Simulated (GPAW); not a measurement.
## Cost against accuracy in the optics of BaTiO3

Settings are changed, step by step, from a base run on BaTiO3.

Method: DFT, PBE, plane-wave PAW (GPAW data sets), scalar-relativistic, RPA, optical limit, in GPAW 26.7.0.

This is a report of a sequence of runs, with most program output left out.

## (1) The structure

Symmetry: Pm-3m, No. 221, cubic system. Conventional cell: a = 4.006 Å, b = 4.006 Å, c = 4.006 Å, α = 90.00°, β = 90.00°, γ = 90.00°. Nearest to Ba lie 12 O at 2.83 Å. Nearest to Ti lie 6 O at 2.00 Å. Nearest to O lie 2 Ti at 2.00 Å and 4 Ba at 2.83 Å. Farther neighbours and most contacts between anions are not listed.

Coordinates:

```xyz
5
Lattice="4.0060 0.0000 0.0000 0.0000 4.0060 0.0000 0.0000 0.0000 4.0060" Properties=species:S:1:pos:R:3 pbc="T T T"
Ba    2.0030    2.0030    2.0030
Ti    0.0000    0.0000    0.0000
O     0.0000    0.0000    2.0030
O     0.0000    2.0030    0.0000
O     2.0030    0.0000    0.0000
```

## (2) Bands for the response

At the fixed density, many empty bands are solved on the mesh of the response, since the spectrum sums over them.

This step: DFT, PBE, plane-wave PAW (GPAW data sets), scalar-relativistic, bands at fixed density (GPAW 26.7.0).

The input, nscf.py:

```python
from ase.dft.bandgap import bandgap
from gpaw import GPAW, FermiDirac

calc = GPAW('gs.gpw').fixed_density(kpts={'size': (8, 8, 8), 'gamma': True}, nbands=62, convergence={'bands': 56},
                                    occupations=FermiDirac(0.001), txt='nscf.txt')
print('gap (eV)', bandgap(calc, output=None)[0])
print('direct gap (eV)', bandgap(calc, direct=True, output=None)[0])
print('top band over the Fermi level (eV)', min(calc.get_eigenvalues(kpt=k)[55] for k in range(len(calc.get_ibz_k_points()))) - calc.get_fermi_level())
calc.write('full.gpw', mode='all')
```

Run with:

```sh
$ OMP_NUM_THREADS=1 python nscf.py
```

Elapsed: 79 s, on 1 thread of Arm Neoverse V2, shared host; peak memory 0.26 GiB.

This step gave:

```
gap on the k-mesh      : 1.778 eV
direct gap on the mesh : 1.908 eV
```

## (3) Dielectric function, RPA

Transitions between filled and empty bands, summed over the zone, give the optical response, so mesh, band count and broadening shape it.

The induced potential is part of this response.

This step: DFT, PBE, plane-wave PAW (GPAW data sets), scalar-relativistic, RPA, optical limit (GPAW 26.7.0).

The input, df.py:

```python
from gpaw.response.df import DielectricFunction

df = DielectricFunction('full.gpw', frequencies={'type': 'nonlinear', 'domega0': 0.03, 'omega2': 8},
                        ecut=70,
                        eta=0.12,
                        nbands=56,
                        txt='df.txt')
for direction in ['x']:
    df.get_dielectric_function(xc='RPA', direction=direction, filename=f'df_{direction}.csv')
```

Run with:

```sh
$ OMP_NUM_THREADS=1 python df.py
```

Run time: 16 s. Hardware: 1 thread; peak memory 0.46 GiB.

This step gave:

```
electronic dielectric constant ε∞, mean over x, y and z (by symmetry where fewer were run) : 6.073
main peak of Im epsilon, first axis                                                        : 3.999 eV
```

The Im ε, E ∥ x has structure finer than the step of the table below, so its rows give means over 0.25 eV, whole bins alone (the curve runs from 0 to 14.0 eV). Peaks (eV: height): 3.343: 5.36, 3.980: 7.46, 7.210: 4.71, 8.392: 4.65.

Values under the direct gap are tails of Lorentzian lines. Table of Im ε, E ∥ x by photon energy; means over each step:

| photon energy (eV) | Im ε, E ∥ x |
| --- | --- |
| 0.25 | 0.0143 |
| 0.50 | 0.0296 |
| 0.75 | 0.0473 |
| 1.00 | 0.0697 |
| 1.25 | 0.101 |
| 1.50 | 0.156 |
| 1.75 | 0.315 |
| 2.00 | 0.706 |
| 2.25 | 1.02 |
| 2.50 | 1.80 |
| 2.75 | 2.60 |
| 3.00 | 3.36 |
| 3.25 | 4.74 |
| 3.50 | 4.52 |
| 3.75 | 5.77 |
| 4.00 | 7.31 |
| 4.25 | 7.04 |
| 4.50 | 5.64 |
| 4.75 | 4.10 |
| 5.00 | 3.86 |
| 5.25 | 2.92 |
| 5.50 | 2.64 |
| 5.75 | 2.95 |
| 6.00 | 2.97 |
| 6.25 | 2.97 |
| 6.50 | 3.03 |
| 6.75 | 4.25 |
| 7.00 | 4.38 |
| 7.25 | 4.57 |
| 7.50 | 3.88 |
| 7.75 | 3.76 |
| 8.00 | 3.30 |
| 8.25 | 4.05 |
| 8.50 | 4.52 |
| 8.75 | 4.44 |
| 9.00 | 4.57 |
| 9.25 | 4.12 |
| 9.50 | 3.71 |
| 9.75 | 3.92 |
| 10.00 | 3.77 |
| 10.25 | 3.41 |
| 10.50 | 3.77 |
| 10.75 | 2.82 |
| 11.00 | 2.53 |
| 11.25 | 2.61 |
| 11.50 | 2.34 |
| 11.75 | 2.19 |
| 12.00 | 1.78 |
| 12.25 | 1.48 |
| 12.50 | 1.25 |
| 12.75 | 1.01 |
| 13.00 | 0.871 |
| 13.25 | 0.818 |
| 13.50 | 0.700 |
| 13.75 | 0.705 |

## (4) Scissors of 0.25 eV

A scissors shift moves all empty bands up rigidly, as a cheap stand-in for the quasiparticle correction.

df.py, as its differences from that of step 3:

```diff
@@ -6,2 +6,3 @@
                         nbands=56,
+                        eshift=0.25,
                         txt='df.txt')
```

Run with:

```sh
$ OMP_NUM_THREADS=1 python df.py
```

Wall time 16 s (1 thread); peak memory 0.46 GiB.

This step gave:

* electronic dielectric constant ε∞, mean over x, y and z (by symmetry where fewer were run): 5.852
* main peak of Im epsilon, first axis: 4.255 eV

The Im ε has structure finer than the step of the table below, so its rows give means over 0.5 eV, whole bins alone (the curve runs from 0 to 14.0 eV). Peaks (eV: height): base run 3.34: 5.36, 3.98: 7.46, 7.21: 4.71, 8.39: 4.65; scissors of 0.25 eV 3.59: 5.36, 4.24: 7.49, 7.44: 4.69, 8.64: 4.65.

The runs together. Im ε against photon energy; means over each step:

| photon energy (eV) | base run | scissors of 0.25 eV |
| --- | --- | --- |
| 0.5 | 0.0299 | 0.0240 |
| 1.0 | 0.0708 | 0.0548 |
| 1.5 | 0.167 | 0.109 |
| 2.0 | 0.664 | 0.360 |
| 2.5 | 1.82 | 1.09 |
| 3.0 | 3.43 | 2.59 |
| 3.5 | 4.83 | 4.48 |
| 4.0 | 7.08 | 5.77 |
| 4.5 | 5.59 | 6.90 |
| 5.0 | 3.69 | 4.33 |
| 5.5 | 2.69 | 3.09 |
| 6.0 | 3.02 | 2.88 |
| 6.5 | 3.27 | 2.93 |
| 7.0 | 4.47 | 4.00 |
| 7.5 | 4.01 | 4.41 |
| 8.0 | 3.50 | 3.65 |
| 8.5 | 4.47 | 3.98 |
| 9.0 | 4.49 | 4.48 |
| 9.5 | 3.79 | 4.12 |
| 10.0 | 3.71 | 3.89 |
| 10.5 | 3.51 | 3.60 |
| 11.0 | 2.59 | 2.94 |
| 11.5 | 2.39 | 2.54 |
| 12.0 | 1.79 | 2.13 |
| 12.5 | 1.25 | 1.49 |
| 13.0 | 0.884 | 1.03 |
| 13.5 | 0.715 | 0.802 |

ε∞ goes from 6.07 to 5.85 and the main peak goes from 4.00 to 4.25 eV, at about the same cost with the bands' step included (this step alone took 16 s, against 16 s).

## (5) Scissors of 0.5 eV

df.py, as its differences from that of step 4:

```diff
@@ -6,3 +6,3 @@
                         nbands=56,
-                        eshift=0.25,
+                        eshift=0.5,
                         txt='df.txt')
```

Run with:

```sh
$ OMP_NUM_THREADS=1 python df.py
```

Wall time 16 s (1 thread); peak memory 0.46 GiB.

This step gave:

* electronic dielectric constant ε∞, mean over x, y and z (by symmetry where fewer were run): 5.654
* main peak of Im epsilon, first axis: 4.505 eV

The Im ε has structure finer than the step of the table below, so its rows give means over 0.25 eV, whole bins alone (the curve runs from 0 to 14.0 eV). Peaks (eV: height): base run 3.343: 5.36, 3.980: 7.46, 7.210: 4.71, 8.392: 4.65; scissors of 0.5 eV 3.850: 5.34, 4.516: 7.47, 7.670: 4.70, 8.895: 4.65.

The runs together. The Im ε by photon energy; means over each step:

| photon energy (eV) | base run | scissors of 0.5 eV |
| --- | --- | --- |
| 0.25 | 0.0143 | 0.00960 |
| 0.50 | 0.0296 | 0.0197 |
| 0.75 | 0.0473 | 0.0307 |
| 1.00 | 0.0697 | 0.0436 |
| 1.25 | 0.101 | 0.0594 |
| 1.50 | 0.156 | 0.0802 |
| 1.75 | 0.315 | 0.111 |
| 2.00 | 0.706 | 0.165 |
| 2.25 | 1.02 | 0.324 |
| 2.50 | 1.80 | 0.711 |
| 2.75 | 2.60 | 1.03 |
| 3.00 | 3.36 | 1.81 |
| 3.25 | 4.74 | 2.61 |
| 3.50 | 4.52 | 3.37 |
| 3.75 | 5.77 | 4.74 |
| 4.00 | 7.31 | 4.54 |
| 4.25 | 7.04 | 5.78 |
| 4.50 | 5.64 | 7.33 |
| 4.75 | 4.10 | 7.06 |
| 5.00 | 3.86 | 5.67 |
| 5.25 | 2.92 | 4.10 |
| 5.50 | 2.64 | 3.86 |
| 5.75 | 2.95 | 2.94 |
| 6.00 | 2.97 | 2.65 |
| 6.25 | 2.97 | 2.94 |
| 6.50 | 3.03 | 2.99 |
| 6.75 | 4.25 | 2.97 |
| 7.00 | 4.38 | 3.03 |
| 7.25 | 4.57 | 4.25 |
| 7.50 | 3.88 | 4.39 |
| 7.75 | 3.76 | 4.57 |
| 8.00 | 3.30 | 3.89 |
| 8.25 | 4.05 | 3.77 |
| 8.50 | 4.52 | 3.31 |
| 8.75 | 4.44 | 4.05 |
| 9.00 | 4.57 | 4.52 |
| 9.25 | 4.12 | 4.45 |
| 9.50 | 3.71 | 4.56 |
| 9.75 | 3.92 | 4.12 |
| 10.00 | 3.77 | 3.71 |
| 10.25 | 3.41 | 3.93 |
| 10.50 | 3.77 | 3.77 |
| 10.75 | 2.82 | 3.42 |
| 11.00 | 2.53 | 3.77 |
| 11.25 | 2.61 | 2.82 |
| 11.50 | 2.34 | 2.54 |
| 11.75 | 2.19 | 2.62 |
| 12.00 | 1.78 | 2.35 |
| 12.25 | 1.48 | 2.18 |
| 12.50 | 1.25 | 1.78 |
| 12.75 | 1.01 | 1.48 |
| 13.00 | 0.871 | 1.26 |
| 13.25 | 0.818 | 1.01 |
| 13.50 | 0.700 | 0.872 |
| 13.75 | 0.705 | 0.822 |

ε∞ goes from 6.07 to 5.65 and the main peak goes from 4.00 to 4.50 eV, at about the same cost with the bands' step included (this step alone took 16 s, against 16 s).

## (6) Scissors of 0.75 eV

df.py, as its differences from that of step 5:

```diff
@@ -6,3 +6,3 @@
                         nbands=56,
-                        eshift=0.5,
+                        eshift=0.75,
                         txt='df.txt')
```

Run with:

```sh
$ OMP_NUM_THREADS=1 python df.py
```

Wall time 16 s (1 thread); peak memory 0.46 GiB.

Numbers from this step:

```
electronic dielectric constant ε∞, mean over x, y and z (by symmetry where fewer were run) : 5.474
main peak of Im epsilon, first axis                                                        : 4.756 eV
```

The Im ε has structure finer than the step of the table below, so its rows give means over 0.5 eV, whole bins alone (the curve runs from 0 to 14.0 eV). Peaks (eV: height): base run 3.34: 5.36, 3.98: 7.46, 7.21: 4.71, 8.39: 4.65; scissors of 0.75 eV 4.07: 5.36, 4.75: 7.49, 7.97: 4.71, 9.15: 4.63.

The runs together. Table of Im ε by photon energy; means over each step:

| photon energy (eV) | base run | scissors of 0.75 eV |
| --- | --- | --- |
| 0.5 | 0.0299 | 0.0166 |
| 1.0 | 0.0708 | 0.0361 |
| 1.5 | 0.167 | 0.0640 |
| 2.0 | 0.664 | 0.117 |
| 2.5 | 1.82 | 0.367 |
| 3.0 | 3.43 | 1.10 |
| 3.5 | 4.83 | 2.60 |
| 4.0 | 7.08 | 4.49 |
| 4.5 | 5.59 | 5.78 |
| 5.0 | 3.69 | 6.91 |
| 5.5 | 2.69 | 4.34 |
| 6.0 | 3.02 | 3.10 |
| 6.5 | 3.27 | 2.88 |
| 7.0 | 4.47 | 2.94 |
| 7.5 | 4.01 | 4.00 |
| 8.0 | 3.50 | 4.42 |
| 8.5 | 4.47 | 3.66 |
| 9.0 | 4.49 | 3.98 |
| 9.5 | 3.79 | 4.48 |
| 10.0 | 3.71 | 4.12 |
| 10.5 | 3.51 | 3.89 |
| 11.0 | 2.59 | 3.61 |
| 11.5 | 2.39 | 2.94 |
| 12.0 | 1.79 | 2.55 |
| 12.5 | 1.25 | 2.14 |
| 13.0 | 0.884 | 1.50 |
| 13.5 | 0.715 | 1.03 |

ε∞ goes from 6.07 to 5.47 and the main peak goes from 4.00 to 4.76 eV, at about the same cost with the bands' step included (this step alone took 16 s, against 16 s).

## (7) Scissors of 1 eV

df.py, as its differences from that of step 6:

```diff
@@ -6,3 +6,3 @@
                         nbands=56,
-                        eshift=0.75,
+                        eshift=1,
                         txt='df.txt')
```

Run with:

```sh
$ OMP_NUM_THREADS=1 python df.py
```

Run time: 16 s. Hardware: 1 thread; peak memory 0.46 GiB.

This step gave:

* electronic dielectric constant ε∞, mean over x, y and z (by symmetry where fewer were run): 5.311
* main peak of Im epsilon, first axis: 5.000 eV

The Im ε has structure finer than the step of the table below, so its rows give means over 0.5 eV, whole bins alone (the curve runs from 0 to 14.0 eV). Peaks (eV: height): base run 3.34: 5.36, 3.98: 7.46, 7.21: 4.71, 8.39: 4.65; scissors of 1 eV 4.33: 5.39, 4.98: 7.49, 8.21: 4.72, 9.35: 4.64.

The runs together. Table of Im ε by photon energy; means over each step:

| photon energy (eV) | base run | scissors of 1 eV |
| --- | --- | --- |
| 0.5 | 0.0299 | 0.0141 |
| 1.0 | 0.0708 | 0.0303 |
| 1.5 | 0.167 | 0.0521 |
| 2.0 | 0.664 | 0.0878 |
| 2.5 | 1.82 | 0.181 |
| 3.0 | 3.43 | 0.678 |
| 3.5 | 4.83 | 1.84 |
| 4.0 | 7.08 | 3.44 |
| 4.5 | 5.59 | 4.85 |
| 5.0 | 3.69 | 7.10 |
| 5.5 | 2.69 | 5.61 |
| 6.0 | 3.02 | 3.71 |
| 6.5 | 3.27 | 2.70 |
| 7.0 | 4.47 | 3.02 |
| 7.5 | 4.01 | 3.28 |
| 8.0 | 3.50 | 4.47 |
| 8.5 | 4.47 | 4.01 |
| 9.0 | 4.49 | 3.51 |
| 9.5 | 3.79 | 4.47 |
| 10.0 | 3.71 | 4.49 |
| 10.5 | 3.51 | 3.79 |
| 11.0 | 2.59 | 3.71 |
| 11.5 | 2.39 | 3.52 |
| 12.0 | 1.79 | 2.60 |
| 12.5 | 1.25 | 2.40 |
| 13.0 | 0.884 | 1.80 |
| 13.5 | 0.715 | 1.25 |

ε∞ goes from 6.07 to 5.31 and the main peak goes from 4.00 to 5.00 eV, at about the same cost with the bands' step included (this step alone took 16 s, against 16 s).

## (8) Scissors of 1.5 eV

df.py, as its differences from that of step 7:

```diff
@@ -6,3 +6,3 @@
                         nbands=56,
-                        eshift=1,
+                        eshift=1.5,
                         txt='df.txt')
```

Run with:

```sh
$ OMP_NUM_THREADS=1 python df.py
```

The job ended after 16 s (1 thread; peak memory 0.46 GiB).

Read-outs, printed or worked out from the files:

| Quantity | Value |
| --- | --- |
| electronic dielectric constant ε∞, mean over x, y and z (by symmetry where fewer were run) | 5.027 |
| main peak of Im epsilon, first axis | 5.507 eV |

The Im ε has structure finer than the step of the table below, so its rows give means over 0.5 eV, whole bins alone (the curve runs from 0 to 14.0 eV). Peaks (eV: height): base run 3.34: 5.36, 3.98: 7.46, 7.21: 4.71, 8.39: 4.65; scissors of 1.5 eV 4.84: 5.39, 5.51: 7.49, 8.70: 4.72, 9.89: 4.66.

The runs together. Im ε against photon energy; means over each step:

| photon energy (eV) | base run | scissors of 1.5 eV |
| --- | --- | --- |
| 0.5 | 0.0299 | 0.0105 |
| 1.0 | 0.0708 | 0.0221 |
| 1.5 | 0.167 | 0.0367 |
| 2.0 | 0.664 | 0.0573 |
| 2.5 | 1.82 | 0.0922 |
| 3.0 | 3.43 | 0.184 |
| 3.5 | 4.83 | 0.681 |
| 4.0 | 7.08 | 1.84 |
| 4.5 | 5.59 | 3.44 |
| 5.0 | 3.69 | 4.86 |
| 5.5 | 2.69 | 7.10 |
| 6.0 | 3.02 | 5.62 |
| 6.5 | 3.27 | 3.72 |
| 7.0 | 4.47 | 2.71 |
| 7.5 | 4.01 | 3.03 |
| 8.0 | 3.50 | 3.28 |
| 8.5 | 4.47 | 4.47 |
| 9.0 | 4.49 | 4.02 |
| 9.5 | 3.79 | 3.51 |
| 10.0 | 3.71 | 4.48 |
| 10.5 | 3.51 | 4.49 |
| 11.0 | 2.59 | 3.79 |
| 11.5 | 2.39 | 3.72 |
| 12.0 | 1.79 | 3.51 |
| 12.5 | 1.25 | 2.60 |
| 13.0 | 0.884 | 2.40 |
| 13.5 | 0.715 | 1.80 |

ε∞ goes from 6.07 to 5.03 and the main peak goes from 4.00 to 5.51 eV, at about the same cost with the bands' step included (this step alone took 16 s, against 16 s).

## (9) Cost and result

Times include the step that made the bands; memory is that of the last step alone.

Times are for 1 thread of Arm Neoverse V2, shared host. Results by setting:

| no. | run | electronic dielectric constant ε∞, mean over x, y and z (by symmetry where fewer were run) | main peak of Im epsilon, first axis (eV) | time | memory (GiB) |
| --- | --- | --- | --- | --- | --- |
| 1 | dielectric function, RPA | 6.073 | 3.999 | 95 s | 0.46 |
| 2 | scissors of 0.25 eV | 5.852 | 4.255 | 95 s | 0.46 |
| 3 | scissors of 0.5 eV | 5.654 | 4.505 | 95 s | 0.46 |
| 4 | scissors of 0.75 eV | 5.474 | 4.756 | 95 s | 0.46 |
| 5 | scissors of 1 eV | 5.311 | 5.000 | 95 s | 0.46 |
| 6 | scissors of 1.5 eV | 5.027 | 5.507 | 95 s | 0.46 |

## (10) Summary of results

```
electronic dielectric constant ε∞, mean over x, y and z (by symmetry where fewer were run) (RPA) : 6.07
main peak of Im epsilon, first axis                                                              : 4.00 eV
```

ε∞ moves most in “scissors of 1.5 eV” (-17 %), “scissors of 1 eV” (-13 %) and “scissors of 0.75 eV” (-10 %). On the mesh the gap is 1.78 eV and the least direct gap 1.91 eV, so on this mesh the band edges lie at different points. Across the runs of step 9 the electronic dielectric constant ε∞, mean over x, y and z (by symmetry where fewer were run) runs from 5.03 (scissors of 1.5 eV) to 6.07 (dielectric function, RPA). Excitons and phonon-assisted transitions are missing; PBE gaps are as a rule too small, which pulls the onset down and ε∞ up. Spin-orbit coupling is left out although heavy atoms are present. The sum runs over mesh points, so small or evenly spaced maxima can still be ripples of the mesh. In this version of GPAW the matrix elements of the optical limit are incomplete, which can lower ε − 1 by up to a tenth where first-row anions or d states rule, and shift it by more in d metals.

[Machine, clock and banner lines and Python warnings are left out of the logs.]

[Logs are printed without paths, hosts, clocks, repeated set-up lines and the standing remarks that a program may print on its own settings, such as how far it seeks lower states.]

[Hosts, paths, dates, database ids (printed as entryN), source tags and the programs' standing remarks are cut or masked in the printed files.]
